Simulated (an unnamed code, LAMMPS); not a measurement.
# Which site? a vacancy of Hg in amorphous Hg32S25Se7 (64 atoms): runs compared

Aim: make a vacancy of Hg at several sites of amorphous Hg32S25Se7 (64 atoms), relax each, and compare their energies.

Computed with the unnamed code: Kohn-Sham DFT, PBE, PAW (set soft_1, large core), plane waves.

## (1) The cell as built

The cell holds 64 atoms: 32 Hg, 25 S and 7 Se. Its edges and angles: a = 12.097 Å, b = 12.097 Å, c = 12.097 Å, α = 90.0°, β = 90.0°, γ = 90.0°. 64 atoms (32 Hg, 25 S, 7 Se) placed at random at 7.29 g/cm³, melted at 2500 K for 10 ps at fixed volume with the Stillinger-Weber II-VI potential (Zhou et al., Phys. Rev. B 88, 085309 (2013)). Quenched from 2500 K to 300 K at 5 K/ps and fixed volume, held 5 ps.

What the set-up can't give: The quench rate of 5 K/ps is orders of magnitude faster than experiment, which tends to freeze in extra defects. The starting topology of bonds comes from the classical model, and needn't be the one that DFT or experiment would give. The Brillouin zone is sampled at Γ only, in a cell whose shortest periodic width is 12 Å. No spin–orbit coupling is included, so levels derived from the heavy atoms are approximate.

## (2) The reference run

The reference is a single point at the end of the relaxation.

Every defect cell starts from the geometry of this run and is relaxed in the fixed cell.

Its input, with most atom lines left out:

```yaml
crystal:
  lattice:
    - [12.0967, 0.0, 0.0]
    - [0.0, 12.0967, 0.0]
    - [0.0, 0.0, 12.0967]
  atoms:
    - { symbol: Hg, position: [0.74304, 0.98535, 0.41109] }
    - { symbol: Hg, position: [0.8269, 0.16652, 0.19276] }
    - { symbol: Hg, position: [0.51225, 0.40993, 0.40204] }
    - { symbol: Hg, position: [0.17486, 0.42847, 0.43805] }
    - { symbol: Hg, position: [0.12063, 0.27148, 0.89502] }
    - { symbol: Hg, position: [0.33805, 0.36643, 0.66424] }
    - { symbol: Hg, position: [0.65832, 0.16327, 0.8753] }
    [... atom lines 8 to 64 left out ...]
kpoints:
  mp_grid: { grid: [1, 1, 1] }
hamiltonian:
  xc: pbe
  pseudopotentials: { kind: paw, core: large, paw: { folder: soft_1 } }
scf:
  occupations: { method: gaussian, width: 0.025 }
output:
  forces: true
  stress: true
  populations: true
  dos:
    method: { smearing: { sigma: 0.15 } }
    de: 0.1
    projected: { site_lists: { Hg: [Hg], S: [S], Se: [Se] } }
  eigenvalues: true
  write_density: true
  write_potential: true
  volumetric_format: npy
```

* free energy per atom: -6139.7822 eV/atom
* r.m.s. force component: 0.01403 eV/Å
* pressure: 1.755 GPa

Filled and empty levels are parted by 1.13 eV (at Γ alone); a semilocal functional tends to put such gaps too low. In a disordered cell it changes from sample to sample, and tail or defect levels can set it.

## (3) The runs

Each row is one run, on 4 threads of AMD EPYC 9B14 (Zen 4), shared host. The free energy is the program's total, comparable only between runs with the same functional, potentials and atoms.

```
                                 run  atoms    outcome  ionic steps, all passes  free energy (eV)     time  host memory (GiB)
           Single point at the start     64  converged                        -       -392932.917     17 s                2.0
                          Relaxation     64  converged                       37       -392946.058  4.9 min                2.1
Single point at the relaxed geometry     64  converged                        -       -392946.058     19 s                2.1
            Vacancy of Hg, site Hg30     63  converged                        3       -381935.303     37 s                2.1
            Vacancy of Hg, site Hg10     63  converged                       43       -381936.564  7.7 min                2.1
            Vacancy of Hg, site Hg28     63  converged                       26       -381935.744  4.7 min                2.1
            Vacancy of Hg, site Hg31     63  converged                       25       -381935.846  4.8 min                2.1
             Vacancy of Hg, site Hg9     63  converged                       44       -381936.156  7.7 min                2.1
```

In some runs the program notes that potentials were chosen by core size.

The surroundings of site Hg10, the cheapest one, after relaxation: 10 atoms, nearest first, with positions taken from that point. Atoms keep their numbers of the cell before the removal, where the removed atom was number 10.

| atom | x | y | z | distance (Å) | bonds |
| --- | --- | --- | --- | --- | --- |
| S57 | 2.03 | -0.65 | -0.11 | 2.13 | 2 |
| Hg26 | -0.22 | -0.46 | -2.27 | 2.33 | 2 |
| Hg27 | -2.31 | 1.07 | 0.42 | 2.59 | 3 |
| Se60 | -0.94 | 0.01 | 2.41 | 2.59 | 2 |
| S49 | -2.13 | -1.37 | -1.11 | 2.77 | 2 |
| Hg3 | 1.24 | -1.95 | 1.74 | 2.89 | 2 |
| Se64 | -1.24 | 2.42 | -1.58 | 3.14 | 2 |
| S55 | 1.57 | 0.27 | -3.67 | 4.00 | 2 |
| Hg4 | -2.39 | -2.00 | 2.56 | 4.03 | 2 |
| Hg13 | 3.03 | -2.59 | -0.94 | 4.09 | 2 |

The column of bonds counts only the pairs Hg-S within 2.83 Å, Hg-Se within 2.95 Å, S-S within 2.37 Å, S-Se within 2.54 Å; other neighbours, such as metal atoms beside each other in a compound, aren't counted, and periodic images can show an atom twice.

## (4) The sites compared

All these cells hold the same atoms, so their energies can be compared with no chemical potential.

```csv
site,neighbours,mean distance (Å),atoms within 6 Å,energy over the best site (eV),before relaxation (eV),gain on relaxing (eV)
Hg10,Se2S2,2.67,33,0.00,2.24,3.52
Hg9,S,2.50,30,0.41,1.87,2.74
Hg31,SeS2,2.57,29,0.72,1.89,2.46
Hg28,S2,2.38,35,0.82,2.36,2.83
Hg30,none within the cutoffs; nearest Hg,3.25,31,1.26,0.00,0.03
```

Neighbours are those of the relaxed host within 2.77 Å (Hg-S), 2.98 Å (Hg-Se); other pairs aren't counted.

## (5) Outcome

The cheapest site is Hg10 (4 neighbours, Se2S2); the dearest, Hg30 (no neighbour within the cutoffs, nearest Hg at 3.25 Å), costs 1.3 eV more. By coordination the energies over the best site are 1.26 eV with none within the cutoffs, 0.41 eV with 1 neighbour, 0.82 eV with 2 neighbours, 0.72 eV with 3 neighbours and 0.00 eV with 4 neighbours. At Hg10 (largest move 2.7 Å), Hg9 (largest move 2.0 Å) and Hg28 (largest move 2.9 Å) other atoms changed place, so the end state is more than the plain defect. Relaxation changes the order: the best site before relaxing was Hg30.

**Limits.** Defects are neutral and interact with their images. In a disordered cell the relaxation can also rearrange atoms far from the site. Only 5 of the 32 Hg sites were tried; unless symmetry makes the others alike to these, a cheaper one may exist. The pressure of 1.8 GPa shows the cell to be compressed for this functional.

The DFT runs together took 31 min of wall time.

[Logs are printed without paths, hosts, clocks, repeated set-up lines and the standing remarks that a program may print on its own settings, such as how far it seeks lower states.]

[Hosts, paths, dates, database ids (printed as entryN), source tags and the programs' standing remarks are cut or masked in the printed files.]
